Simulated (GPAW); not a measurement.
Records of electronic-structure calculations.

```json
{"subject": "Core-hole calculation of the Sc K edge in ScF3 (R-3c)", "lattice_ang": [[2.6222, 1.5139, 4.7031], [-2.6222, 1.5139, 4.7031], [0.0, -3.0279, 4.7031]], "atoms": [["Sc", 0.0, 0.0, 0.0], ["Sc", 0.5, 0.5, 0.5], ["F", 0.25, 0.8523, 0.6477], ["F", 0.8523, 0.6477, 0.25], ["F", 0.6477, 0.25, 0.8523], ["F", 0.75, 0.1477, 0.3523], ["F", 0.1477, 0.3523, 0.75], ["F", 0.3523, 0.75, 0.1477]], "method": "X-ray absorption from dipole matrix elements to empty bands, plane-wave PAW LDA (and 1 further level or step)", "program": "GPAW 26.7.0", "settings_of_one_run": "absorber element Sc, edge K, core hole FCH, cutoff 500 eV, 4×4×4 k-mesh, smearing width 0.02 eV, charge keyword 0 e, hole distance 5.244 Å, k mesh spectrum 5×5×5, empty bands 80, core width tabulated 0.86 eV", "cost": "5 runs, 25 min in all on 2 MPI ranks of Arm Neoverse V2, shared host (the runs of this entry)", "notes": "The holes are only 5.2 Å apart, so the shape is probably not converged with cell size; no larger cell was run here. The mesh is coarse (0.29 Å⁻¹ between points), so small maxima may be mesh ripples. The structure is a published determination, not relaxed.", "results": {"absorber_and_edge": "Sc K, atom 1 of the ground-state input (counted from 1)", "surroundings": "6 F at 1.99 Å (octahedral, site symmetry -3)", "highest_intensity_below_24_ev": "16.1 eV above the zero, height 2.91", "photon_energy_of_the_zero_with_the_added_terms": "4472.9 eV (raw 4494.6 eV; LDA puts this hole about 12 eV below PBE, itself good to a few eV)"}}
```

[Logs are printed without paths, hosts, clocks, repeated set-up lines and the standing remarks that a program may print on its own settings, such as how far it seeks lower states.]

[Hosts, paths, dates, database ids (printed as entryN), source tags and the programs' standing remarks are cut or masked in the printed files.]

[Lists of maxima count a maximum above −3 eV only where it reaches 4 % of the highest in the window and stands out from its surroundings by 2 % of it (1.5 % where it reaches 55 %); shoulders and weaker maxima are passed over, and of the rest the first, up to two pre-edge ones and the few strongest are named.]
